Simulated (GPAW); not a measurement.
## BN (Qingsongite): what the settings do to the optical spectrum

Settings are changed, step by step, from a base run on BN (Qingsongite).

Calculated with GPAW 26.7.0; DFT, LDA, plane-wave PAW (GPAW data sets), scalar-relativistic, RPA, optical limit.

### Step 1. The structure

The structure is cubic, space group F-43m (No. 216). The conventional cell has a = 3.615 Å, b = 3.615 Å, c = 3.615 Å, α = 90.00°, β = 90.00°, γ = 90.00°. N has 4 B at 1.57 Å nearest. B has 4 N at 1.57 Å nearest. Farther neighbours and most contacts between anions are not listed.

Coordinates:

```cif
data_structure
_symmetry_space_group_name_H-M 'F-43m'
_symmetry_Int_Tables_number 216
_cell_length_a 3.6150
_cell_length_b 3.6150
_cell_length_c 3.6150
_cell_angle_alpha 90.000
_cell_angle_beta 90.000
_cell_angle_gamma 90.000
_cell_volume 47.24
loop_
_atom_site_label
_atom_site_type_symbol
_atom_site_symmetry_multiplicity
_atom_site_Wyckoff_symbol
_atom_site_fract_x
_atom_site_fract_y
_atom_site_fract_z
_atom_site_occupancy
N1 N 4 c 0.25000 0.25000 0.25000 1
B1 B 4 a 0.00000 0.00000 0.00000 1
```

### Step 2. Bands for the response

At the fixed density, many empty bands are solved on the mesh of the response, since the spectrum sums over them.

This step: DFT, LDA, plane-wave PAW (GPAW data sets), scalar-relativistic, bands at fixed density (GPAW 26.7.0).

nscf.py

```python
from ase.dft.bandgap import bandgap
from gpaw import GPAW, FermiDirac

calc = GPAW('gs.gpw').fixed_density(kpts={'size': (16, 16, 16), 'gamma': True}, nbands=22, convergence={'bands': 16},
                                    occupations=FermiDirac(0.001), txt='nscf.txt')
print('gap (eV)', bandgap(calc, output=None)[0])
print('direct gap (eV)', bandgap(calc, direct=True, output=None)[0])
print('top band over the Fermi level (eV)', min(calc.get_eigenvalues(kpt=k)[15] for k in range(len(calc.get_ibz_k_points()))) - calc.get_fermi_level())
calc.write('full.gpw', mode='all')
```

Run with:

```
$ OMP_NUM_THREADS=1 python nscf.py
```

Numbers of over 12 decimals in the logs are rounded to 6 here.

The log of the run:

```text
Diagonalizing LCAO Hamiltonian
Converting LCAO to pw mode
convergence criteria:
- Maximum integral of absolute [eigenst]ate change: 4e-08 eV^2 / valence electron
maximum number of iterations: 150

SCF iterations
|iter     |      energy | eigst |  dens |
|iter:   1||             | +3.09 |       |
|iter:   2||             | +1.27 |       |
|iter:   3||             | -1.12 |       |
|iter:   4||             | -2.87 |       |
|iter:   5||             | -4.77 |       |
|iter:   6||             | -6.35 |       |
|iter:   7||             | -7.61c|       |
SCF steps: 7
  __  _  _
 | _ |_)|_||  |
 |__||  | ||/\| - 26.7.0

Versions:
  Python: 3.12.14
  ASE:    3.29.0
  Numpy:  2.5.5
  Scipy:  1.18.1
  Libxc:  7.0.0

Input parameters:
  mode=PW(ecut=500.0),
  convergence={'bands': 16},
  gpts=array([14, 14, 14]),
  kpts=MonkhorstPack(size=(16, 16, 16), gamma=True),
  maxiter=150,
  nbands=22,
  occupations=Occupations(name='fermi-dirac', width=0.001, fixmagmom=False),
  parallel={},
  xc=XC(name='LDA')

--- standard output ---
gap (eV) 4.285039
direct gap (eV) 8.656956
top band over the Fermi level (eV) 37.974021
```

It took 17 s on 1 thread of Arm Neoverse V1, shared host; peak memory 0.15 GiB.

Numbers from this step:

- gap on the k-mesh: 4.285 eV
- direct gap on the mesh: 8.657 eV

### Step 3. Dielectric function, RPA

Local fields let the induced charge screen the field inside the cell, which as a rule lowers ε, most along directions where the density is uneven.

This step: DFT, LDA, plane-wave PAW (GPAW data sets), scalar-relativistic, RPA, optical limit (GPAW 26.7.0).

df.py

```python
from gpaw.response.df import DielectricFunction

df = DielectricFunction('full.gpw', frequencies={'type': 'nonlinear', 'domega0': 0.03, 'omega2': 8},
                        ecut=50,
                        eta=0.15,
                        nbands=16,
                        txt='df.txt')
for direction in ['x']:
    df.get_dielectric_function(xc='RPA', direction=direction, filename=f'df_{direction}.csv')
```

Run with:

```
$ OMP_NUM_THREADS=1 python df.py
```

The log of the run:

```text
Using integrator: PointIntegrator
NonLinearFrequencyDescriptor(from 0.000 to 72.933 eV, 510 points)
Nonperiodic BCs:  [False False False]
Using integrator: PointIntegrator
NonLinearFrequencyDescriptor(from 0.000 to 72.933 eV, 510 points)
Nonperiodic BCs:  [False False False]

Calculating chi0 body with:
    Ground state adapter containing:
    Number of spins: 1
    Number of kpoints: 4096
    Number of irreducible kpoints: 145
    Number of completely occupied states: 4
    Number of partially occupied states: 4

    Linear response parametrization:
    q_c: [0.0, 0.0, 0.0]
[...]
Calculating chi0 optical extensions with:
    Ground state adapter containing:
    Number of spins: 1
    Number of kpoints: 4096
    Number of irreducible kpoints: 145
    Number of completely occupied states: 4
    Number of partially occupied states: 4

    Linear response parametrization:
    Number of frequency points: 510
    Planewave cutoff: 50.0
    Number of bands: 16
    Number of planewaves: 15
    Broadening (eta): 0.15
Integrating chi0 head and wings.

Symmetries of q_c:
    Direct symmetries (Uq -> q): 24
    Indirect symmetries (TUq -> q): 24
In total 48 allowed symmetries.

145 groups of equivalent kpoints. 96.4599609375% reduction.

Integral kind: spectral function wings
```

It took 3.7 s on 1 thread; peak memory 0.2 GiB.

This step gave:

| Property | Result |
| --- | --- |
| electronic dielectric constant ε∞, mean over x, y and z (by symmetry where fewer were run) | 4.582 |
| main peak of Im epsilon, first axis | 11.83 eV |

Values under the direct gap are tails of Lorentzian lines. Im ε, E ∥ x against photon energy; read off at these points:

photon energy (eV), Im ε, E ∥ x and a bar:
```
     0.00        0.0 
     0.50        0.0 
     1.00        0.0 
     1.50        0.0 
     2.00        0.0 
     2.50        0.0 
     3.00        0.0 
     3.50        0.0 
     4.00        0.0 
     4.50        0.0 
     5.00        0.1 
     5.50        0.1 
     6.00        0.1 
     6.50        0.1 
     7.00        0.1 
     7.50        0.2 
     8.00        0.3 #
     8.50        0.7 #
     9.00        2.4 #####
     9.50        5.4 ###########
    10.00        7.2 ###############
    10.50        7.9 ################
    11.00        9.6 ####################
    11.50       11.9 ########################
    11.79       14.6 ##############################
    12.00       13.9 #############################
    12.50       10.3 #####################
    13.00        8.1 #################
    13.50        5.6 ############
```

The Im ε, E ∥ x has its highest peak at 11.8 eV. 

### Step 4. Scissors of 0.4 eV

A scissors shift moves all empty bands up rigidly, as a cheap stand-in for the quasiparticle correction.

Changes to df.py since step 3:

```diff
@@ -6,2 +6,3 @@
                         nbands=16,
+                        eshift=0.4,
                         txt='df.txt')
```

Run with:

```
$ OMP_NUM_THREADS=1 python df.py
```

The log of the run:

```text
Using integrator: PointIntegrator
NonLinearFrequencyDescriptor(from 0.000 to 72.933 eV, 510 points)
Nonperiodic BCs:  [False False False]
Using integrator: PointIntegrator
NonLinearFrequencyDescriptor(from 0.000 to 72.933 eV, 510 points)
Nonperiodic BCs:  [False False False]

Calculating chi0 body with:
    Ground state adapter containing:
    Number of spins: 1
    Number of kpoints: 4096
    Number of irreducible kpoints: 145
    Number of completely occupied states: 4
    Number of partially occupied states: 4

    Linear response parametrization:
    q_c: [0.0, 0.0, 0.0]
[...]
Calculating chi0 optical extensions with:
    Ground state adapter containing:
    Number of spins: 1
    Number of kpoints: 4096
    Number of irreducible kpoints: 145
    Number of completely occupied states: 4
    Number of partially occupied states: 4

    Linear response parametrization:
    Number of frequency points: 510
    Planewave cutoff: 50.0
    Number of bands: 16
    Number of planewaves: 15
    Broadening (eta): 0.15
Integrating chi0 head and wings.

Symmetries of q_c:
    Direct symmetries (Uq -> q): 24
    Indirect symmetries (TUq -> q): 24
In total 48 allowed symmetries.

145 groups of equivalent kpoints. 96.4599609375% reduction.

Integral kind: spectral function wings
```

The job ended after 3.8 s (1 thread; peak memory 0.2 GiB).

Numbers from this step:

* electronic dielectric constant ε∞, mean over x, y and z (by symmetry where fewer were run): 4.476
* main peak of Im epsilon, first axis: 12.23 eV

The runs together. Table of Im ε by photon energy; read off at these points:

| photon energy (eV) | base run | scissors of 0.4 eV |
| --- | --- | --- |
| 0.00 | 0 | 0 |
| 0.50 | 0.00350 | 0.00316 |
| 1.00 | 0.00707 | 0.00639 |
| 1.50 | 0.0108 | 0.00975 |
| 2.00 | 0.0148 | 0.0133 |
| 2.50 | 0.0192 | 0.0172 |
| 3.00 | 0.0241 | 0.0216 |
| 3.50 | 0.0297 | 0.0265 |
| 4.00 | 0.0363 | 0.0321 |
| 4.50 | 0.0442 | 0.0388 |
| 5.00 | 0.0539 | 0.0469 |
| 5.50 | 0.0662 | 0.0570 |
| 6.00 | 0.0825 | 0.0700 |
| 6.50 | 0.105 | 0.0872 |
| 7.00 | 0.138 | 0.111 |
| 7.50 | 0.192 | 0.148 |
| 8.00 | 0.299 | 0.208 |
| 8.50 | 0.679 | 0.336 |
| 9.00 | 2.41 | 0.915 |
| 9.50 | 5.38 | 2.65 |
| 10.00 | 7.22 | 5.53 |
| 10.50 | 7.95 | 7.46 |
| 11.00 | 9.57 | 8.35 |
| 11.50 | 11.9 | 10.6 |
| 11.79 | 14.6 | 11.1 |
| 12.00 | 13.9 | 12.9 |
| 12.26 | 13.4 | 14.6 |
| 12.50 | 10.3 | 13.6 |
| 13.00 | 8.10 | 9.80 |
| 13.50 | 5.65 | 7.60 |

ε∞ goes from 4.58 to 4.48 and the main peak goes from 11.8 to 12.2 eV, at about the same cost with the bands' step included (this step alone took 3.8 s, against 3.7 s).

### Step 5. Scissors of 0.8 eV

The gap is opened by hand; the transitions move up and the static response falls.

Changes to df.py since step 4:

```diff
@@ -6,3 +6,3 @@
                         nbands=16,
-                        eshift=0.4,
+                        eshift=0.8,
                         txt='df.txt')
```

Run with:

```
$ OMP_NUM_THREADS=1 python df.py
```

The log of the run:

```text
Using integrator: PointIntegrator
NonLinearFrequencyDescriptor(from 0.000 to 72.933 eV, 510 points)
Nonperiodic BCs:  [False False False]
Using integrator: PointIntegrator
NonLinearFrequencyDescriptor(from 0.000 to 72.933 eV, 510 points)
Nonperiodic BCs:  [False False False]

Calculating chi0 body with:
    Ground state adapter containing:
    Number of spins: 1
    Number of kpoints: 4096
    Number of irreducible kpoints: 145
    Number of completely occupied states: 4
    Number of partially occupied states: 4

    Linear response parametrization:
    q_c: [0.0, 0.0, 0.0]
[...]
Calculating chi0 optical extensions with:
    Ground state adapter containing:
    Number of spins: 1
    Number of kpoints: 4096
    Number of irreducible kpoints: 145
    Number of completely occupied states: 4
    Number of partially occupied states: 4

    Linear response parametrization:
    Number of frequency points: 510
    Planewave cutoff: 50.0
    Number of bands: 16
    Number of planewaves: 15
    Broadening (eta): 0.15
Integrating chi0 head and wings.

Symmetries of q_c:
    Direct symmetries (Uq -> q): 24
    Indirect symmetries (TUq -> q): 24
In total 48 allowed symmetries.

145 groups of equivalent kpoints. 96.4599609375% reduction.

Integral kind: spectral function wings
```

It took 3.8 s on 1 thread; peak memory 0.2 GiB.

Read-outs, printed or worked out from the files:

| Property | Result |
| --- | --- |
| electronic dielectric constant ε∞, mean over x, y and z (by symmetry where fewer were run) | 4.375 |
| main peak of Im epsilon, first axis | 12.63 eV |

The runs together. The Im ε by photon energy; read off at these points:

| photon energy (eV) | base run | scissors of 0.8 eV |
| --- | --- | --- |
| 0.00 | 0 | 0 |
| 0.50 | 0.00350 | 0.00287 |
| 1.00 | 0.00707 | 0.00579 |
| 1.50 | 0.0108 | 0.00883 |
| 2.00 | 0.0148 | 0.0121 |
| 2.50 | 0.0192 | 0.0155 |
| 3.00 | 0.0241 | 0.0194 |
| 3.50 | 0.0297 | 0.0237 |
| 4.00 | 0.0363 | 0.0286 |
| 4.50 | 0.0442 | 0.0344 |
| 5.00 | 0.0539 | 0.0412 |
| 5.50 | 0.0662 | 0.0496 |
| 6.00 | 0.0825 | 0.0601 |
| 6.50 | 0.105 | 0.0737 |
| 7.00 | 0.138 | 0.0921 |
| 7.50 | 0.192 | 0.118 |
| 8.00 | 0.299 | 0.158 |
| 8.50 | 0.679 | 0.226 |
| 9.00 | 2.41 | 0.384 |
| 9.50 | 5.38 | 1.26 |
| 10.00 | 7.22 | 2.98 |
| 10.50 | 7.95 | 5.62 |
| 11.00 | 9.57 | 7.56 |
| 11.50 | 11.9 | 8.43 |
| 11.79 | 14.6 | 9.48 |
| 12.00 | 13.9 | 11.2 |
| 12.50 | 10.3 | 13.9 |
| 12.59 | 9.81 | 14.5 |
| 13.00 | 8.10 | 13.7 |
| 13.50 | 5.65 | 9.66 |

ε∞ goes from 4.58 to 4.37 and the main peak goes from 11.8 to 12.6 eV, at about the same cost with the bands' step included (this step alone took 3.8 s, against 3.7 s).

### Step 6. Scissors of 1.2 eV

Changes to df.py since step 5:

```diff
@@ -6,3 +6,3 @@
                         nbands=16,
-                        eshift=0.8,
+                        eshift=1.2,
                         txt='df.txt')
```

Run with:

```
$ OMP_NUM_THREADS=1 python df.py
```

The log of the run:

```text
Using integrator: PointIntegrator
NonLinearFrequencyDescriptor(from 0.000 to 72.933 eV, 510 points)
Nonperiodic BCs:  [False False False]
Using integrator: PointIntegrator
NonLinearFrequencyDescriptor(from 0.000 to 72.933 eV, 510 points)
Nonperiodic BCs:  [False False False]

Calculating chi0 body with:
    Ground state adapter containing:
    Number of spins: 1
    Number of kpoints: 4096
    Number of irreducible kpoints: 145
    Number of completely occupied states: 4
    Number of partially occupied states: 4

    Linear response parametrization:
    q_c: [0.0, 0.0, 0.0]
[...]
Calculating chi0 optical extensions with:
    Ground state adapter containing:
    Number of spins: 1
    Number of kpoints: 4096
    Number of irreducible kpoints: 145
    Number of completely occupied states: 4
    Number of partially occupied states: 4

    Linear response parametrization:
    Number of frequency points: 510
    Planewave cutoff: 50.0
    Number of bands: 16
    Number of planewaves: 15
    Broadening (eta): 0.15
Integrating chi0 head and wings.

Symmetries of q_c:
    Direct symmetries (Uq -> q): 24
    Indirect symmetries (TUq -> q): 24
In total 48 allowed symmetries.

145 groups of equivalent kpoints. 96.4599609375% reduction.

Integral kind: spectral function wings
```

The job ended after 3.7 s (1 thread; peak memory 0.2 GiB).

Numbers from this step:

- electronic dielectric constant ε∞, mean over x, y and z (by symmetry where fewer were run): 4.281
- main peak of Im epsilon, first axis: 13.03 eV

The Im ε has structure finer than the step of the table below, so its rows give means over 0.5 eV, whole bins alone (the curve runs from 0 to 14.0 eV). Peaks (eV: height): base run 11.79: 14.6; scissors of 1.2 eV 13.00: 14.6.

The runs together. Im ε against photon energy; means over each step:

| photon energy (eV) | base run | scissors of 1.2 eV |
| --- | --- | --- |
| 0.5 | 0.00350 | 0.00261 |
| 1.0 | 0.00708 | 0.00527 |
| 1.5 | 0.0108 | 0.00803 |
| 2.0 | 0.0148 | 0.0109 |
| 2.5 | 0.0192 | 0.0141 |
| 3.0 | 0.0241 | 0.0175 |
| 3.5 | 0.0298 | 0.0213 |
| 4.0 | 0.0363 | 0.0257 |
| 4.5 | 0.0442 | 0.0307 |
| 5.0 | 0.0540 | 0.0366 |
| 5.5 | 0.0664 | 0.0436 |
| 6.0 | 0.0828 | 0.0524 |
| 6.5 | 0.105 | 0.0634 |
| 7.0 | 0.139 | 0.0778 |
| 7.5 | 0.194 | 0.0975 |
| 8.0 | 0.307 | 0.126 |
| 8.5 | 0.771 | 0.170 |
| 9.0 | 2.37 | 0.252 |
| 9.5 | 4.90 | 0.479 |
| 10.0 | 7.07 | 1.68 |
| 10.5 | 7.98 | 3.80 |
| 11.0 | 9.70 | 6.31 |
| 11.5 | 12.2 | 7.65 |
| 12.0 | 14.0 | 8.72 |
| 12.5 | 10.9 | 11.2 |
| 13.0 | 8.23 | 13.9 |
| 13.5 | 5.82 | 12.4 |

ε∞ goes from 4.58 to 4.28, at about the same cost with the bands' step included (this step alone took 3.7 s, against 3.7 s).

(Part 1 of 2 ends here.)

[Machine, clock and banner lines and Python warnings are left out of the logs.]

[Logs are printed without paths, hosts, clocks, repeated set-up lines and the standing remarks that a program may print on its own settings, such as how far it seeks lower states.]

[Hosts, paths, dates, database ids (printed as entryN), source tags and the programs' standing remarks are cut or masked in the printed files.]
